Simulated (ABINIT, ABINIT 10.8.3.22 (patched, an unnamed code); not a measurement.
# Diamond (Fd-3m, 2 atoms a cell): one start, several treatments of the self-energy

Wanted: the gap of Diamond (Fd-3m, 2 atoms a cell) under several approximations, with cost.

Program: ABINIT 10.8.3.22 (patched build). Level of theory: LDA and many-body steps on it, plane waves. Results are calculated unless marked as measured.

**Experimental background.**

- Gap 5.5 eV: band gap, experimental literature value; bulk crystal (quoted in “Fermi level pinning by defects can explain the large reported carbon 1s binding energy variations in diamond”, 2019, arxiv:1902.02958).

- Gap 5.47 eV: experimental band gap used as input; bulk crystal (quoted in “Enhanced Electron Emission Performance and Air‐Surface Stability in ScO‐Terminated Diamond for Thermionic Energy Converters”, 2024, pmc:11600692).

### Step 1. The structure

The structure is cubic, space group Fd-3m (No. 227). The conventional cell has a = 3.567 Å, b = 3.567 Å, c = 3.567 Å, α = 90.00°, β = 90.00°, γ = 90.00°. C has 4 C at 1.54 Å nearest.

The cell and positions come from the Crystallography Open Database and are kept as given unless a step says otherwise.

### Step 2. Empty states on the mesh, 6×6×6 mesh, 82 bands

This step: ABINIT 10.8.3.22 (patched build); DFT, LDA, plane waves, norm-conserving pseudopotentials.

The sums over transitions need many empty states on a uniform mesh; this step solves for them.

The input, run.abi:

```
acell 3*1.0 Angstrom
rprim 
  -0.000000000000 1.783370000000 1.783370000000
  1.783370000000 -0.000000000000 1.783370000000
  1.783370000000 1.783370000000 0.000000000000
ntypat 1
znucl 6
natom 2
typat 1 1
xred 
  -0.000000000000 0.000000000000 0.000000000000
  0.250000000000 0.250000000000 0.250000000000
pp_dirpath "pseudos"
pseudos "C.upf"
ecut 37
ngkpt 6 6 6
nshiftk 1
shiftk 0 0 0
kptopt 1
chksymbreak 0
iscf -2
irdden 1
istwfk *1
nband 82
nbdbuf 6
tolwfr 1e-09
nstep 60
prtvol 0
indata_prefix "in"
outdata_prefix "out"
tmpdata_prefix "tmp"
```

The run is started by

```sh
$ abinit run.abi > log
```

Numbers of over 12 decimals in the logs are rounded to 6 here.

What it wrote:

```text
.Version 10.8.3.22 of ABINIT. v10.8.2 released Aug 2026.

 Symmetries : space group Fd -3 m (#227); Bravais cF (face-center cubic)
[... echo of the input left out ...]
== DATASET  1 ==================================================================
-   mpi_nproc: 1, omp_nthreads: -1 (-1 if OMP is not activated)

--- !DatasetInfo
iteration_state: {dtset: 1, }
dimensions: {natom: 2, nkpt: 16, mband: 82, nsppol: 1, nspinor: 1, nspden: 1, mpw: 869, }
cutoff_energies: {ecut:  37.0, pawecutdg:  -1.0, }
[...]
6.57540    6.57540    6.57540    6.74057    7.05613    7.05613    7.05613    7.54408
   7.54408    7.57980    7.57980    7.57980    7.59846    7.59846    7.59846    7.69686
   7.69686    7.69687
 prteigrs : prtvol=0 or 1, do not print more k-points.

== END DATASET(S) ==============================================================
================================================================================

 -outvars: echo values of variables after computation  --------
            nband          82
             nkpt          16
          spgroup         227
 [... the other variables as echoed above ...]

 Calculation completed.
```

The job ended after 17 s (1 MPI rank of Arm Neoverse V2, shared host; peak memory 0.07 GiB).

This step gave:

```
gap                                                           : 4.162 eV
k of the valence top                                          : 0, 0, 0
k of the conduction bottom                                    : 0.3333, 0.3333, 0
least direct gap                                              : 5.561 eV
k points computed                                             : 16
lowest point of the top converged band, above the valence top : 175.9665 eV
```

On this mesh the gap is 4.162 eV.

The density comes from a self-consistent run that is not shown.

### Step 3. Screening, 6×6×6 mesh, 33 bands, screening to 141.5 eV

The RPA dielectric matrix is built and inverted for each q.

This step: RPA screening on LDA, plane waves, norm-conserving pseudopotentials.

Changes to run.abi since step 2:

```diff
@@ -20,10 +20,11 @@
 chksymbreak 0
-iscf -2
-irdden 1
 istwfk *1
-nband 82
-nbdbuf 6
-tolwfr 1e-09
-nstep 60
-prtvol 0
+occopt 1
+irdwfk 1
+optdriver 3
+nband 33
+ecuteps 5.2
+inclvkb 2
+awtr 1
+symchi 1
 indata_prefix "in"
```

The run is started by

```sh
$ abinit run.abi > log
```

What it wrote:

```text
.Version 10.8.3.22 of ABINIT. v10.8.2 released Aug 2026.

 Symmetries : space group Fd -3 m (#227); Bravais cF (face-center cubic)
[... echo of the input left out ...]
== DATASET  1 ==================================================================
-   mpi_nproc: 1, omp_nthreads: -1 (-1 if OMP is not activated)

--- !DatasetInfo
iteration_state: {dtset: 1, }
dimensions: {natom: 2, nkpt: 16, mband: 33, nsppol: 1, nspinor: 1, nspden: 1, mpw: 869, }
cutoff_energies: {ecut:  37.0, pawecutdg:  -1.0, }
electrons: {nelect:   8.00000000E+00, charge:   0.00000000E+00, occopt:   1.00000000E+00, tsmear:   1.00000000E-02, }

 SCREENING: Calculation of the susceptibility and dielectric matrices

 Based on a program developped by R.W. Godby, V. Olevano, G. Onida, and L. Reining.
 Incorporated in ABINIT by V. Olevano, G.-M. Rignanese, and M. Torrent.
.Using double precision arithmetic ; gwpc =  8

[... cell and pseudopotentials left out ...]
--------------------------------------------------------------------------------

 ==== K-mesh for the wavefunctions ====
 Number of points in the irreducible wedge :    16
[... list of points left out ...]
 Together with 48 symmetry operations and time-reversal symmetry
 yields   216 points in the full Brillouin Zone.

 ==== Q-mesh for the screening function ====
 Number of points in the irreducible wedge :    16
[... list of points left out ...]
 Together with 48 symmetry operations and time-reversal symmetry
 yields   216 points in the full Brillouin Zone.

 setmesh: FFT mesh size selected  =    20x   20x   20
          total number of points  =         8000

 vcoul_init : cutoff-mode = AUXILIARY_FUNCTION
 q-points for optical limit:   1
     1)      0.000010    0.000020    0.000030

- screening: taking advantage of time-reversal symmetry
- Maximum band index for partially occupied states nbvw = 4
- Remaining bands to be divided among processors   nbcw = 29
- Number of bands treated by each node ~29

 Number of electrons calculated from density =    8.0000; Expected =    8.0000
 average of density, n =  0.104505
 r_s =    1.3170
 omega_plasma =   31.1835 [eV]

 calculating chi0 at frequencies [eV] :
  1    0.000000E+00    0.000000E+00
  2    0.000000E+00    3.118352E+01

--------------------------------------------------------------------------------
  q-point number  1        q = ( 0.000000, 0.000000, 0.000000) [r.l.u.]
--------------------------------------------------------------------------------
[... chi0 elements left out ...]
 For q-point:  0.000010 0.000020 0.000030
  dielectric constant =   5.8468
  dielectric constant without local fields =   6.2233

  Average fulfillment of the sum rule on Im[epsilon] for q-point    1 :     72.03  [%]
[... wings left out ...]
  q-point number  2        q = ( 0.166667, 0.000000, 0.000000) [r.l.u.]
--------------------------------------------------------------------------------
[... chi0 elements left out ...]
  Average fulfillment of the sum rule on Im[epsilon] for q-point    2 :     92.18  [%]

 [... 14 further q-points ...]
```

Run time: 12 s. Hardware: 1 MPI rank; peak memory 0.13 GiB.

Numbers from this step:

| Property | Result |
| --- | --- |
| ε∞ with local fields, on this mesh, along the program's q direction | 5.847 |
| the same without local fields | 6.223 |
| plasma frequency | 31.18 eV |
| plane waves in the screening matrix | 51 |

Local fields lower ε∞ by 6 %. On a Γ-centred mesh this coarse the value itself is usually too large, while a short band sum pulls it down.

### Step 4. G0W0, Godby-Needs plasmon pole

The self-energy is evaluated for the states that the input lists, and the levels follow from it, in one-shot runs by the linearised quasiparticle equation.

This step: G0W0 on LDA, plane waves, norm-conserving pseudopotentials.

Changes to run.abi since step 3:

```diff
@@ -23,8 +23,17 @@
 irdwfk 1
-optdriver 3
+optdriver 4
 nband 33
+gwcalctyp 0
+ecutsigx 37
+symsigma 1
+nkptgw 2
+kptgw 
+  0.0000000000 0.0000000000 0.0000000000
+  0.3333333333 0.3333333333 0.0000000000
+bdgw 
+  2 7
+  3 6
 ecuteps 5.2
-inclvkb 2
-awtr 1
-symchi 1
+irdscr 1
+ppmodel 1
 indata_prefix "in"
```

The run is started by

```sh
$ abinit run.abi > log
```

What it wrote:

```text
.Version 10.8.3.22 of ABINIT. v10.8.2 released Aug 2026.

 Symmetries : space group Fd -3 m (#227); Bravais cF (face-center cubic)
[... echo of the input left out ...]
== DATASET  1 ==================================================================
-   mpi_nproc: 1, omp_nthreads: -1 (-1 if OMP is not activated)

--- !DatasetInfo
iteration_state: {dtset: 1, }
dimensions: {natom: 2, nkpt: 16, mband: 33, nsppol: 1, nspinor: 1, nspden: 1, mpw: 869, }
cutoff_energies: {ecut:  37.0, pawecutdg:  -1.0, }
electrons: {nelect:   8.00000000E+00, charge:   0.00000000E+00, occopt:   1.00000000E+00, tsmear:   1.00000000E-02, }

 SIGMA: Calculation of the GW corrections

 Based on a program developped by R.W. Godby, V. Olevano, G. Onida, and L. Reining.
 Incorporated in ABINIT by V. Olevano, G.-M. Rignanese, and M. Torrent.
.Using double precision arithmetic ; gwpc =  8

[... cell and pseudopotentials left out ...]
--------------------------------------------------------------------------------

 ==== K-mesh for the wavefunctions ====
 Number of points in the irreducible wedge :    16
[... list of points left out ...]
 Together with 48 symmetry operations and time-reversal symmetry
 yields   216 points in the full Brillouin Zone.

 ==== Q-mesh for screening function ====
 Number of points in the irreducible wedge :    16
[... list of points left out ...]
 Together with 48 symmetry operations and time-reversal symmetry
 yields   216 points in the full Brillouin Zone.

 vcoul_init : cutoff-mode = AUXILIARY_FUNCTION
 q-points for optical limit:   1
     1)      0.000010    0.000020    0.000030
 setmesh: FFT mesh size selected  =    32x   32x   32
          total number of points  =        32768

 Number of electrons calculated from density =    8.0000; Expected =    8.0000
 average of density, n =  0.104505
 r_s =    1.3170
 omega_plasma =   31.1835 [eV]

 === KS Band Gaps ===
  >>>> For spin  1
   Minimum direct gap =   5.5609 [eV], located at k-point      :   0.0000  0.0000  0.0000
   Fundamental gap    =   4.1619 [eV], Top of valence bands at :   0.0000  0.0000  0.0000
                                       Bottom of conduction at :   0.3333  0.3333  0.0000
 SIGMA fundamental parameters:
 PLASMON POLE MODEL  1
 number of plane-waves for SigmaX                  869
 number of plane-waves for SigmaC and W             51
 number of plane-waves for wavefunctions           869
 number of bands                                    33
 number of independent spin polarizations            1
 number of spinorial components                      1
 number of k-points in IBZ                          16
 number of q-points in IBZ                          16
 number of symmetry operations                      48
 number of k-points in BZ                          216
 number of q-points in BZ                          216
 number of frequencies for dSigma/dE                 9
 frequency step for dSigma/dE [eV]                0.25
 number of omega for Sigma on real axis              0
 max omega for Sigma on real axis  [eV]           0.00
 zcut for avoiding poles [eV]                     0.10

 EPSILON^-1 parameters (SCR file):
 dimension of the eps^-1 matrix on file             51
 dimension of the eps^-1 matrix used                51
 number of plane-waves for wavefunctions           869
 number of bands                                    33
 number of q-points in IBZ                          16
 number of frequencies                               2
 number of real frequencies                          1
 number of imag frequencies                          1

 matrix elements of self-energy operator (all in [eV])

 Perturbative Calculation

--- !SelfEnergy_ee
iteration_state: {dtset: 1, }
kpoint     : [   0.000,    0.000,    0.000, ]
spin       : 1
KS_gap     :    5.561
QP_gap     :    7.289
Delta_QP_KS:    1.728
data: !SigmaeeData |
     Band     E0 <VxcDFT>   SigX SigC(E0)      Z dSigC/dE  Sig(E)    E-E0       E
        2  10.035 -16.825 -19.311   1.997   0.832  -0.202 -17.231  -0.407   9.628
        3  10.035 -16.825 -19.311   1.997   0.832  -0.202 -17.231  -0.407   9.628
        4  10.035 -16.825 -19.311   1.997   0.832  -0.202 -17.231  -0.407   9.628
        5  15.596 -15.621  -9.487  -4.549   0.833  -0.200 -14.300   1.321  16.917
        6  15.596 -15.621  -9.487  -4.549   0.833  -0.200 -14.300   1.321  16.917
        7  15.596 -15.621  -9.487  -4.549   0.833  -0.200 -14.300   1.321  16.917

--- !SelfEnergy_ee
iteration_state: {dtset: 1, }
kpoint     : [   0.333,    0.333,    0.000, ]
spin       : 1
KS_gap     :    9.488
QP_gap     :   11.203
Delta_QP_KS:    1.715
data: !SigmaeeData |
     Band     E0 <VxcDFT>   SigX SigC(E0)      Z dSigC/dE  Sig(E)    E-E0       E
        3   4.709 -15.944 -20.324   3.444   0.818  -0.223 -16.709  -0.765   3.944
        4   4.709 -15.944 -20.324   3.444   0.818  -0.223 -16.709  -0.765   3.944
        5  14.197 -14.412  -8.811  -4.472   0.841  -0.188 -13.462   0.950  15.147
        6  17.756 -13.422  -7.015  -5.201   0.842  -0.188 -12.407   1.015  18.771

== END DATASET(S) ==============================================================
================================================================================

 -outvars: echo values of variables after computation  --------
           etotal      0.0000000000E+00
            nband          33
             nkpt          16
          spgroup         227
 [... the other variables as echoed above ...]

 Calculation completed.
```

Run time: 2.7 s. Hardware: 1 MPI rank; peak memory 0.14 GiB.

Numbers from this step:

| Quantity | Value |
| --- | --- |
| G0W0 gap on the points computed | 5.519 eV |
| starting gap on the mesh | 4.162 eV |
| k of the valence top | 0, 0, 0 |
| k of the conduction bottom | 0.3333, 0.3333, 0 |
| Z at the valence top | 0.832 |
| Z at the conduction bottom | 0.841 |
| least direct G0W0 gap on the computed points | 7.289 eV |

The gap on the mesh goes from 4.16 eV to 5.52 eV, a correction of +1.36 eV.

### Step 5. G0W0, Engel-Farid plasmon pole

Changes to run.abi since step 4:

```diff
@@ -37,3 +37,3 @@
 irdscr 1
-ppmodel 1
+ppmodel 4
 indata_prefix "in"
```

The run is started by

```sh
$ abinit run.abi > log
```

What it wrote:

```text
.Version 10.8.3.22 of ABINIT. v10.8.2 released Aug 2026.

 Symmetries : space group Fd -3 m (#227); Bravais cF (face-center cubic)
[... echo of the input left out ...]
== DATASET  1 ==================================================================
-   mpi_nproc: 1, omp_nthreads: -1 (-1 if OMP is not activated)

--- !DatasetInfo
iteration_state: {dtset: 1, }
dimensions: {natom: 2, nkpt: 16, mband: 33, nsppol: 1, nspinor: 1, nspden: 1, mpw: 869, }
cutoff_energies: {ecut:  37.0, pawecutdg:  -1.0, }
electrons: {nelect:   8.00000000E+00, charge:   0.00000000E+00, occopt:   1.00000000E+00, tsmear:   1.00000000E-02, }

 SIGMA: Calculation of the GW corrections

 Based on a program developped by R.W. Godby, V. Olevano, G. Onida, and L. Reining.
 Incorporated in ABINIT by V. Olevano, G.-M. Rignanese, and M. Torrent.
.Using double precision arithmetic ; gwpc =  8

[... cell and pseudopotentials left out ...]
--------------------------------------------------------------------------------

 ==== K-mesh for the wavefunctions ====
 Number of points in the irreducible wedge :    16
[... list of points left out ...]
 Together with 48 symmetry operations and time-reversal symmetry
 yields   216 points in the full Brillouin Zone.

 ==== Q-mesh for screening function ====
 Number of points in the irreducible wedge :    16
[... list of points left out ...]
 Together with 48 symmetry operations and time-reversal symmetry
 yields   216 points in the full Brillouin Zone.

 vcoul_init : cutoff-mode = AUXILIARY_FUNCTION
 q-points for optical limit:   1
     1)      0.000010    0.000020    0.000030
 setmesh: FFT mesh size selected  =    32x   32x   32
          total number of points  =        32768

 Number of electrons calculated from density =    8.0000; Expected =    8.0000
[...]
number of omega for Sigma on real axis              0
 max omega for Sigma on real axis  [eV]           0.00
 zcut for avoiding poles [eV]                     0.10

 EPSILON^-1 parameters (SCR file):
 dimension of the eps^-1 matrix on file             51
 dimension of the eps^-1 matrix used                51
 number of plane-waves for wavefunctions           869
 number of bands                                    33
 number of q-points in IBZ                          16
 number of frequencies                               2
 number of real frequencies                          1
 number of imag frequencies                          1

 matrix elements of self-energy operator (all in [eV])

 Perturbative Calculation

--- !SelfEnergy_ee
iteration_state: {dtset: 1, }
kpoint     : [   0.000,    0.000,    0.000, ]
spin       : 1
KS_gap     :    5.561
QP_gap     :    7.368
Delta_QP_KS:    1.807
data: !SigmaeeData |
     Band     E0 <VxcDFT>   SigX SigC(E0)      Z dSigC/dE  Sig(E)    E-E0       E
        2  10.035 -16.825 -19.311   1.761   0.843  -0.186 -17.436  -0.611   9.424
        3  10.035 -16.825 -19.311   1.761   0.843  -0.186 -17.436  -0.611   9.424
        4  10.035 -16.825 -19.311   1.761   0.843  -0.186 -17.436  -0.611   9.424
[...]
--- !SelfEnergy_ee
iteration_state: {dtset: 1, }
kpoint     : [   0.333,    0.333,    0.000, ]
spin       : 1
KS_gap     :    9.488
QP_gap     :   11.311
Delta_QP_KS:    1.822
data: !SigmaeeData |
     Band     E0 <VxcDFT>   SigX SigC(E0)      Z dSigC/dE  Sig(E)    E-E0       E
[...]
5  14.197 -14.412  -8.811  -4.658   0.853  -0.172 -13.607   0.805  15.002
        6  17.756 -13.422  -7.015  -5.357   0.855  -0.170 -12.524   0.898  18.654

== END DATASET(S) ==============================================================
================================================================================

 -outvars: echo values of variables after computation  --------
           etotal      0.0000000000E+00
            nband          33
             nkpt          16
          spgroup         227
 [... the other variables as echoed above ...]

 Calculation completed.
```

The job ended after 2.1 s (1 MPI rank; peak memory 0.14 GiB).

This step gave:

```yaml
g0w0_gap_on_the_points_computed: 5.578 eV
starting_gap_on_the_mesh: 4.162 eV
k_of_the_valence_top: 0, 0, 0
k_of_the_conduction_bottom: 0.3333, 0.3333, 0
z_at_the_valence_top: 0.843
z_at_the_conduction_bottom: 0.853
least_direct_g0w0_gap_on_the_computed_points: 7.368 eV
```

Against G0W0 in ABINIT (6×6×6 mesh, 33 bands, screening to 141.5 eV, Godby-Needs plasmon pole), the gap moves by +0.059 eV.

### Step 6. G0W0, von der Linden-Horsch plasmon pole

Changes to run.abi since step 5:

```diff
@@ -37,3 +37,3 @@
 irdscr 1
-ppmodel 4
+ppmodel 3
 indata_prefix "in"
```

The run is started by

```sh
$ abinit run.abi > log
```

What it wrote:

```text
.Version 10.8.3.22 of ABINIT. v10.8.2 released Aug 2026.

 Symmetries : space group Fd -3 m (#227); Bravais cF (face-center cubic)
[... echo of the input left out ...]
== DATASET  1 ==================================================================
-   mpi_nproc: 1, omp_nthreads: -1 (-1 if OMP is not activated)

--- !DatasetInfo
iteration_state: {dtset: 1, }
dimensions: {natom: 2, nkpt: 16, mband: 33, nsppol: 1, nspinor: 1, nspden: 1, mpw: 869, }
cutoff_energies: {ecut:  37.0, pawecutdg:  -1.0, }
[...]
Band     E0 <VxcDFT>   SigX SigC(E0)      Z dSigC/dE  Sig(E)    E-E0       E
[...]
5  14.197 -14.412  -8.811  -4.717   0.860  -0.163 -13.652   0.760  14.958
        6  17.756 -13.422  -7.015  -5.429   0.862  -0.160 -12.578   0.844  18.600

== END DATASET(S) ==============================================================
================================================================================

 -outvars: echo values of variables after computation  --------
           etotal      0.0000000000E+00
            nband          33
             nkpt          16
          spgroup         227
 [... the other variables as echoed above ...]

 Calculation completed.
```

Run time: 2.1 s. Hardware: 1 MPI rank; peak memory 0.14 GiB.

This step gave:

```
G0W0 gap on the points computed              : 5.541 eV
starting gap on the mesh                     : 4.162 eV
k of the valence top                         : 0, 0, 0
k of the conduction bottom                   : 0.3333, 0.3333, 0
least direct G0W0 gap on the computed points : 7.357 eV
```

Against G0W0 in ABINIT (6×6×6 mesh, 33 bands, screening to 141.5 eV, Godby-Needs plasmon pole), the gap moves by +0.022 eV.

[end of part 1 of 2]

[Paths, hosts, dates, memory and timing lines, banners, echoed tables and standing remarks are left out of the program output.]

[Logs are printed without paths, hosts, clocks, repeated set-up lines and the standing remarks that a program may print on its own settings, such as how far it seeks lower states.]

[Runs of the session that timed out or met a known fault of the program may be left out.]

[Hosts, paths, dates, database ids (printed as entryN), source tags and the programs' standing remarks are cut or masked in the printed files.]

[G0W0 gaps are taken among the corrected bands and points alone; a level outside them can change the order at an edge.]

[Where the unnamed code stands beside ABINIT at settings called matched, ABINIT's density can come from a denser mesh and the files from another edition; pairs whose starting gaps differed by over 0.03 eV were left out, so agreement reads better than it is.]
